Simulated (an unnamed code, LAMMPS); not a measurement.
## Free surface of aqueous H3O+ and triflate, 4.3 mol of acid per kg of water at 360 K (153 atoms): cost and accuracy of settings

Aim: see how far forces, energy and gap of free surface of aqueous H3O+ and triflate, 4.3 mol of acid per kg of water at 360 K (153 atoms) move when the settings change, and what each change costs. A setting counts as converged where the r.m.s. difference of forces stays under 1 % of the r.m.s. force.

Program: the unnamed code. Level of theory: Kohn-Sham DFT, PBE+D4, PAW (set soft_2), plane waves. Results are calculated unless marked as measured.

Report form: the programs' logs are mostly left out.

## Step 1: Set-up

The cell holds 153 atoms: 51 O, 3 S, 3 C, 9 F and 87 H. Cell: a = 11.723 Å, b = 11.723 Å, c = 21.817 Å, α = 90.0°, β = 90.0°, γ = 90.0°. 39 H2O, 3 H3O+, 3 triflate placed at random, at 1.23 g/cm³, as a film with 10 Å of vacuum; overlaps pushed apart, then 10 ps at 400 K with MMFF94 bonds, angles, torsions, charges and radii (Halgren, J. Comput. Chem. 17, 490 (1996)) in harmonic and 12-6 forms; SPC/E water (Berendsen, Grigera and Straatsma, J. Phys. Chem. 91, 6269 (1987)); charges of ions scaled by 0.85. Snapshot after 20 ps at 360 K and fixed volume. Vacuum lies along c.

Limits known from the start: The network of contacts between molecules at the start is that of the classical potential that made the cell, and needn't be the one that DFT or experiment would give. Beside vacuum, support functions can miss their usual error bounds without a warning. Only the Γ point is sampled in the main run, in a cell whose shortest periodic width is 12 Å.

## Step 2: How the cell was made

A classical potential supplies the starting structure, since it reaches far longer times than DFT.

This step: classical MD, MMFF94 bonds, angles, torsions, charges and radii (Halgren, J. Comput. Chem. 17, 490 (1996)) in harmonic and 12-6 forms; SPC/E water (Berendsen, Grigera and Straatsma, J. Phys. Chem. 91, 6269 (1987)); charges of ions scaled by 0.85 (LAMMPS 22 Jul 2025 - Update 4).

The input, in.lmp:

```
# free surface of aqueous H3O+ and triflate, 4.3 mol of salt per kg of water
units real
atom_style full
boundary p p p
bond_style harmonic
angle_style harmonic
dihedral_style opls
improper_style harmonic
special_bonds lj 0 0 0.5 coul 0 0 0.75
read_data data.lmp
neigh_modify delay 0 every 1 check yes one 4000
comm_modify cutoff 12.0
timestep 0.5
thermo_style custom step time temp pe press density
thermo_modify norm yes
# push overlapping molecules apart
pair_style soft 2.6
pair_coeff * * 0.0
variable a equal ramp(1,60)
fix ad all adapt 1 pair soft a * * v_a
velocity all create 400 110749 mom yes dist gaussian
fix lim all nve/limit 0.03
fix lan all langevin 400 400 50 110750 zero yes
thermo 1000
run 3000 post no
unfix ad
pair_style lj/cut/coul/long 9.0
pair_modify mix arithmetic
pair_coeff 1 1 0.0763 3.0960   # O
pair_coeff 2 2 0.2681 3.4180   # S
pair_coeff 3 3 0.0678 3.3680   # C
pair_coeff 4 4 0.0801 2.5590   # F
pair_coeff 5 5 0.0763 3.3270   # O
pair_coeff 6 6 0.0100 1.2000   # H
# [... 21 lines left out ...]
compute msd all msd com yes
thermo 5000
fix md all nvt temp 360 360 100
run 20000 post no
print "== T360: mean square displacement over the hold $(c_msd[4]:%.2f) A^2"
unfix md
uncompute msd
write_dump all custom T360.dump id type xs ys zs modify sort id
```

The run is started by

```bash
lmp -in in.lmp -log none -nocite
```

The input also reads data.lmp (atoms, bonds and types; not printed here).

## Step 3: Plane-wave single point

This run is the reference for what follows, at a cutoff of 420 eV.

The input, input.yaml:

```yaml
crystal:
  lattice:
    - [11.723, 0.0, 0.0]
    - [0.0, 11.723, 0.0]
    - [0.0, 0.0, 21.81701]
  atoms:
    - { symbol: O, position: [0.77661, 0.92628, 0.637] }
    - { symbol: S, position: [0.78092, 0.81435, 0.66925] }
    - { symbol: O, position: [0.69902, 0.73627, 0.64186] }
    - { symbol: O, position: [0.89755, 0.77763, 0.67471] }
    - { symbol: C, position: [0.73015, 0.82471, 0.75114] }
    - { symbol: F, position: [0.79536, 0.76295, 0.78948] }
    - { symbol: F, position: [0.61606, 0.78039, 0.76015] }
    - { symbol: F, position: [0.72857, 0.93748, 0.77503] }
    - { symbol: O, position: [0.41536, 0.43118, 0.30283] }
    - { symbol: S, position: [0.32675, 0.34369, 0.31052] }
    - { symbol: O, position: [0.32952, 0.29298, 0.37129] }
    - { symbol: O, position: [0.21584, 0.39348, 0.29803] }
    - { symbol: C, position: [0.36158, 0.23284, 0.25189] }
    - { symbol: F, position: [0.28103, 0.14923, 0.24098] }
    - { symbol: F, position: [0.46554, 0.18167, 0.25918] }
    - { symbol: F, position: [0.37382, 0.2887, 0.19877] }
    - { symbol: O, position: [0.69296, 0.29228, 0.44176] }
    - { symbol: S, position: [0.77382, 0.26986, 0.39376] }
    - { symbol: O, position: [0.88792, 0.3158, 0.40849] }
    - { symbol: O, position: [0.77931, 0.15094, 0.37968] }
    - { symbol: C, position: [0.72792, 0.34196, 0.32499] }
    - { symbol: F, position: [0.6233, 0.30112, 0.30574] }
    - { symbol: F, position: [0.79846, 0.33471, 0.27824] }
    - { symbol: F, position: [0.71241, 0.45558, 0.32998] }
    - { symbol: O, position: [0.67674, 0.70361, 0.51667] }
    - { symbol: H, position: [0.7435, 0.71988, 0.49278] }
    - { symbol: H, position: [0.65003, 0.6232, 0.50596] }
    - { symbol: H, position: [0.69642, 0.71217, 0.56106] }
    - { symbol: O, position: [0.48198, 0.66712, 0.27795] }
    - { symbol: H, position: [0.56179, 0.69501, 0.27307] }
    - { symbol: H, position: [0.48128, 0.58084, 0.28748] }
    - { symbol: H, position: [0.44437, 0.70926, 0.31333] }
    [... 115 atom lines left out ...]
    - { symbol: O, position: [0.39924, 0.83264, 0.48107] }
    - { symbol: H, position: [0.34233, 0.80119, 0.51074] }
    - { symbol: H, position: [0.44189, 0.89682, 0.50073] }
    - { symbol: O, position: [0.60424, 0.98328, 0.35707] }
    - { symbol: H, position: [0.58084, 0.04731, 0.32952] }
    - { symbol: H, position: [0.65082, 0.01406, 0.39172] }
kpoints:
  mp_grid: { grid: [1, 1, 1] }
hamiltonian:
  xc: pbe
  dispersion: d4
scf:
  occupations: { method: fixed }
output:
  forces: true
  populations: true
  dos:
    method: { smearing: { sigma: 0.08 } }
    de: 0.1
    projected: { site_lists: { C: [C], F: [F], H: [H], O: [O], S: [S] } }
  eigenvalues: true
  write_density: true
  write_potential: true
  volumetric_format: npy
  elf: true
```

The run is started by

```bash
dft run input.yaml --threads 8 --pin off --max-ram 15872MiB --backend cpu --events-out ev --progress --plain --runs-dir out
```

Run time: 15 s. Hardware: 8 threads of Intel Xeon Platinum 8559C (Emerald Rapids), shared host; peak memory 3.7 GiB; 1.7 min of CPU time.

The program notes that the exchange-correlation potential is rough where the density is thin.

Numbers from this run:

- free energy: -41058.8327 eV
- free energy per atom: -268.3584 eV/atom
- SCF cycles: 9
- r.m.s. force component: 0.7571 eV/Å
- longest force: 4.141 eV/Å
- Fermi energy: -3.097 eV
- gap (highest filled to lowest empty level): 3.437 eV
- spilling of the projection: 0.01273

The r.m.s. force component of 0.76 eV/Å sets the scale for the differences below.

## Step 4: Isolated slab (cell lengthened by the program)

Periodic images along the normal couple through the vacuum; this run cuts them off.

input.yaml: that of step 3 with these lines changed.

```diff
@@ -7,2 +7,3 @@
     [... the 153 atom lines of step 3 ...]
+  periodic: [true, true, false]
 kpoints:
@@ -16,3 +17,3 @@
   forces: true
-  populations: true
+  populations: intrinsic
   dos:
@@ -25,2 +26 @@
   volumetric_format: npy
-  elf: true
```

It took 38 s on 8 threads; peak memory 7.9 GiB; 4.6 min of CPU time.

The program notes that it set the height of the cell itself.

Forces differ from the reference by 23 meV/Å r.m.s., 3.0 % of their size; the energy by +0.35 meV/atom and the gap by -0.41 eV. It took 38 s and 9 cycles; the reference's time can't be set against it, since the two runs asked for unlike analyses.

Numbers from this run:

| Quantity | Value |
| --- | --- |
| free energy | -41058.7796 eV |
| free energy per atom | -268.3580 eV/atom |
| SCF cycles | 9 |
| r.m.s. force component | 0.7569 eV/Å |
| longest force | 4.212 eV/Å |
| Fermi energy | -5.616 eV |
| gap (highest filled to lowest empty level) | 3.029 eV |
| potential 4.5 Å over the upper face | 6.269 eV |
| potential 4.5 Å under the lower face | 4.963 eV |

Length of the force by element and coordination:

| element | coordination | atoms | mean length of the force (eV/Å) | spread | least | most |
| --- | --- | --- | --- | --- | --- | --- |
| C | all | 3 | 3.19 | 0.798 | 2.27 | 4.21 |
| F | all | 9 | 1.60 | 0.689 | 0.829 | 2.93 |
| H | all | 87 | 1.09 | 0.349 | 0.256 | 2.06 |
| O | all | 51 | 0.969 | 0.495 | 0.286 | 2.21 |
| O | 1 | 9 | 1.51 | 0.466 | 0.867 | 2.21 |
| O | 2 | 39 | 0.779 | 0.329 | 0.286 | 1.59 |
| O | 3 | 3 | 1.82 | 0.177 | 1.68 | 2.07 |
| S | all | 3 | 3.05 | 0.362 | 2.56 | 3.42 |

Intrinsic-atomic-orbital charges by element and coordination:

| element | coordination | atoms | mean charge (e) | spread | least | most |
| --- | --- | --- | --- | --- | --- | --- |
| C | all | 3 | 0.574 | 0.0036 | 0.570 | 0.579 |
| F | all | 9 | -0.265 | 0.0173 | -0.289 | -0.228 |
| H | all | 87 | 0.391 | 0.0191 | 0.359 | 0.447 |
| O | all | 51 | -0.786 | 0.075 | -0.928 | -0.560 |
| O | 1 | 9 | -0.884 | 0.0339 | -0.928 | -0.826 |
| O | 2 | 39 | -0.781 | 0.0337 | -0.858 | -0.704 |
| O | 3 | 3 | -0.567 | 0.0067 | -0.576 | -0.560 |
| S | all | 3 | 2.25 | 0.0208 | 2.23 | 2.28 |

Density of states as counts of states in windows of 1 eV (from the Fermi level), total and the larger projections:

| from (eV) | to (eV) | total | O p | H s | F p |
| --- | --- | --- | --- | --- | --- |
| -10 | -9 | 21.3 | 8.4 | 2.9 | 5.4 |
| -9 | -8 | 26.8 | 17.7 | 6.8 | 0.5 |
| -8 | -7 | 36.2 | 24.6 | 9.1 | 0.5 |
| -7 | -6 | 40.9 | 19.5 | 4.6 | 13.1 |
| -6 | -5 | 26.4 | 10.1 | 0.9 | 14.0 |
| -5 | -4 | 44.3 | 32.8 | 2.4 | 5.3 |
| -4 | -3 | 47.2 | 39.6 | 1.6 | 1.5 |
| -3 | -2 | 45.6 | 43.4 | 0.5 | 0.2 |
| -2 | -1 | 42.4 | 41.6 | 0.2 | 0.0 |
| -1 | 0 | 7.2 | 7.1 | 0.0 | 0.0 |
| 0 | 1 | 0.8 | 0.8 | 0.0 | 0.0 |
| 1 | 2 | 0.0 | 0.0 | 0.0 | 0.0 |
| 2 | 3 | 0.8 | 0.0 | 0.5 | 0.0 |
| 3 | 4 | 7.3 | 0.7 | 2.7 | 0.4 |
| 4 | 5 | 23.8 | 2.4 | 6.8 | 1.4 |

The curve was stored every 0.10 eV, coarse against its broadening of 0.08 eV, so these counts are rough.

With fixed occupations the program's Fermi level is the highest filled level; weight inside the gap is the broadening of levels at its edges.

Between -26 and -10 eV lie 135 more states.

The levels nearest the highest filled one (over half full), pooled over k-points and spins:

| level less the highest filled one (eV) | occupation |
| --- | --- |
| -1.18 | 2 |
| -1.11 | 2 |
| -0.802 | 2 |
| -0.620 | 2 |
| -0.567 | 2 |
| 0 | 2 |
| 3.03 | 0 |
| 3.67 | 0 |
| 3.84 | 0 |
| 3.96 | 0 |
| 4.06 | 0 |
| 4.20 | 0 |

Planar average of the electrostatic potential energy along the normal, with the Fermi level as zero, after a running mean with a triangular window 4 Å wide at its base:

| height (Å) | potential energy (eV) |
| --- | --- |
| 0.0 | 4.96 |
| 1.4 | 4.96 |
| 3.0 | 4.85 |
| 4.4 | 3.92 |
| 5.8 | 1.59 |
| 7.3 | 0.24 |
| 8.8 | 1.02 |
| 10.3 | 1.72 |
| 11.7 | 2.30 |
| 13.1 | 2.28 |
| 14.7 | 1.72 |
| 16.1 | 3.05 |
| 17.5 | 4.31 |
| 19.0 | 5.74 |
| 20.5 | 6.26 |
| 22.0 | 6.27 |
| 23.4 | 6.27 |
| 24.8 | 6.27 |
| 26.4 | 6.27 |
| 27.8 | 6.27 |
| 29.2 | 6.27 |
| 30.7 | 6.27 |
| 32.2 | 6.27 |
| 33.7 | 6.27 |
| 35.1 | 6.24 |
| 36.5 | 5.81 |
| 38.1 | 5.11 |
| 39.5 | 4.96 |
| 40.9 | 4.96 |
| 42.4 | 4.96 |
| 43.9 | 4.96 |
| 45.3 | 4.96 |
| 46.8 | 4.96 |
| 48.2 | 4.96 |
| 49.8 | 4.96 |
| 51.2 | 4.96 |

## Step 5: Own harder PAW set (1050 eV)

The potentials are swapped, which tests an error that a higher cutoff doesn't remove. Both sets freeze the same number of core electrons. Besides, the cutoff goes from 420 to 1050 eV.

This step: Kohn-Sham DFT, PBE+D4, PAW (dft set), plane waves (unnamed code).

input.yaml: that of step 4 with these lines changed.

```diff
@@ -7,3 +7,2 @@
     [... the 153 atom lines of step 3 ...]
-  periodic: [true, true, false]
 kpoints:
@@ -13,2 +12,3 @@
   dispersion: d4
+  pseudopotentials: { kind: paw, source: dft }
 scf:
@@ -17,3 +17,3 @@
   forces: true
-  populations: intrinsic
+  populations: true
   dos:
@@ -23,4 +23 @@
   eigenvalues: true
-  write_density: true
-  write_potential: true
-  volumetric_format: npy
```

Wall time 67 s (8 threads); peak memory 14 GiB; 8 min of CPU time.

Keys that differ from the reference: hamiltonian.pseudopotentials.kind = "paw" and hamiltonian.pseudopotentials.source = "dft".

Forces differ from the reference by 13 meV/Å r.m.s., 1.7 % of their size; the gap by +0.0063 eV. It took 67 s and 12 cycles; the reference's time can't be set against it, since the two runs asked for unlike analyses.

## Step 6: Support functions low

With localised support functions most steps grow linearly with size, though the diagonalisation grows faster unless the density matrix is cut; this run measures error and cost at this size.

This step: Kohn-Sham DFT, PBE+D4, PAW (set soft_2), localised support functions (low) (unnamed code).

input.yaml: that of step 5 with these lines changed.

```diff
@@ -12,5 +12,7 @@
   dispersion: d4
-  pseudopotentials: { kind: paw, source: dft }
 scf:
   occupations: { method: fixed }
+  eigensolver: { kind: { support_functions: { accuracy: low } } }
+  mixing: { beta: 0.2 }
+  max_iter: 150
 output:
```

Run time: 1.8 min. Hardware: 8 threads; peak memory 6.7 GiB.

The program notes that the band table was not solved further than the SCF left it and it switched symmetry off.

Keys that differ from the reference: support_functions.accuracy = "low", scf.max_iter = 150 and scf.mixing.beta = 0.2.

Forces differ from the reference by 12 meV/Å r.m.s., 1.6 % of their size, over a tolerance of 1 %; the energy by -6.1 meV/atom. It took 1.8 min and 16 cycles; the reference's time can't be set against it, since the two runs asked for unlike analyses.

## Step 7: Cutoff 350 eV

The basis is cut, and this run measures the price in accuracy. It goes from 420 to 350 eV.

This step: Kohn-Sham DFT, PBE+D4, PAW (set soft_2), plane waves (unnamed code).

input.yaml, the sections that differ from step 6:

```yaml
scf:
  occupations: { method: fixed }
output:
  forces: true
  populations: true
  dos:
    method: { smearing: { sigma: 0.1 } }
    de: 0.1
    projected: { site_lists: { C: [C], F: [F], H: [H], O: [O], S: [S] } }
  eigenvalues: true
basis:
  ecutwfc: "350 eV"
# crystal, kpoints, hamiltonian: as in step 6
```

It took 11 s on 8 threads; peak memory 2.9 GiB; 79 s of CPU time.

The program notes that the cutoff lies under the one recommended for these potentials.

Forces differ from the reference by 13 meV/Å r.m.s., 1.7 % of their size, over a tolerance of 1 %; the energy by +44 meV/atom and the gap by -0.0084 eV.

## Step 8: Dispersion off

The dispersion term is taken out, to show its share in the forces. Such a term doesn't depend on the density, so the levels stay.

This step: Kohn-Sham DFT, PBE, PAW (set soft_2), plane waves (unnamed code).

input.yaml, the sections that differ from step 7:

```yaml
hamiltonian:
  xc: pbe
output:
  forces: true
  populations: true
  dos:
    method: { smearing: { sigma: 0.08 } }
    de: 0.1
    projected: { site_lists: { C: [C], F: [F], H: [H], O: [O], S: [S] } }
  eigenvalues: true
# crystal, kpoints, scf: as in step 7
# basis: removed
```

It took 14 s on 8 threads; peak memory 3.6 GiB; 93 s of CPU time.

Forces differ from the reference by 8.0 meV/Å r.m.s., 1.1 % of their size.

## Step 9: K-mesh 2×2×1

A denser mesh tests the sampling of the Brillouin zone.

This step: Kohn-Sham DFT, PBE+D4, PAW (set soft_2), plane waves (unnamed code).

input.yaml: that of step 8 with these lines changed.

```diff
@@ -8,5 +8,6 @@
 kpoints:
-  mp_grid: { grid: [1, 1, 1] }
+  mp_grid: { grid: [2, 2, 1] }
 hamiltonian:
   xc: pbe
+  dispersion: d4
 scf:
```

It took 54 s on 8 threads; peak memory 12 GiB; 6.8 min of CPU time.

The program notes that it cut back its work space to fit the memory limit.

Forces differ from the reference by 0.57 meV/Å r.m.s., 0.075 % of their size, well within a tolerance of 1 %. It took 54 s and 9 cycles; the reference's time can't be set against it, since the two runs asked for unlike analyses.

## Step 10: A repeat

The input is that of the reference in all keys that bear on the result, so the run is a repeat.

input.yaml, the sections that differ from step 9:

```yaml
kpoints:
  mp_grid: { grid: [1, 1, 1], shift: [0.0, 0.0, 0.0] }
output:
  forces: true
  populations: true
  dos:
    method: { smearing: { sigma: 0.15 } }
    de: 0.1
    projected: { site_lists: { C: [C], F: [F], H: [H], O: [O], S: [S] } }
  eigenvalues: true
# crystal, hamiltonian, scf: as in step 9
```

It took 13 s on 8 threads; peak memory 3.6 GiB.

Forces differ from the reference by 0 meV/Å r.m.s., 1.0e-4 % of their size.

## Step 11: The ladder side by side

Differences are against the plane-wave reference (Kohn-Sham DFT, PBE+D4, PAW (set soft_2), plane waves), whose r.m.s. force component is 0.757 eV/Å. Energies are set beside the reference only for runs with its functional, potentials and electron count. Times are for 8 threads of Intel Xeon Platinum 8559C (Emerald Rapids), shared host. The reference's time includes ELF and grids, which some other runs skip.

| run | Δ force, r.m.s. (meV/Å) | share of r.m.s. force (%) | Δ energy (meV/atom) | Δ gap (eV) | cycles | time | host memory (GiB) |
| --- | --- | --- | --- | --- | --- | --- | --- |
| reference | - | - | - | - | 9 | 15 s | 3.7 |
| isolated slab (cell lengthened by the program) | 22.6 | 2.99 | 0.347 | -0.408 | 9 | 38 s | 7.9 |
| own harder PAW set (1050 eV) | 12.7 | 1.67 | - | 0.0063 | 12 | 67 s | 14 |
| support functions low | 11.9 | 1.57 | -6.12 | 0 | 16 | 1.8 min | 6.7 |
| cutoff 350 eV | 12.8 | 1.70 | 44.1 | -0.0084 | 9 | 11 s | 2.9 |
| dispersion off | 8.03 | 1.06 | - | 0 | 9 | 14 s | 3.6 |
| k-mesh 2×2×1 | 0.566 | 0.0748 | -0.0278 | 1.0e-4 | 9 | 54 s | 12 |
| repeat of the reference | 0 | 1.0e-4 | 0 | 0 | 9 | 13 s | 3.6 |

(Part 1 of 2 ends here.)

[Logs are printed without paths, hosts, clocks, repeated set-up lines and the standing remarks that a program may print on its own settings, such as how far it seeks lower states.]

[Hosts, paths, dates, database ids (printed as entryN), source tags and the programs' standing remarks are cut or masked in the printed files.]

[The MMFF94 radii named for the starting cell were scaled by 0.96; in molecules described by MMFF94, hydrogen bound to N, O or S took a small fixed 12-6 site in their place.]
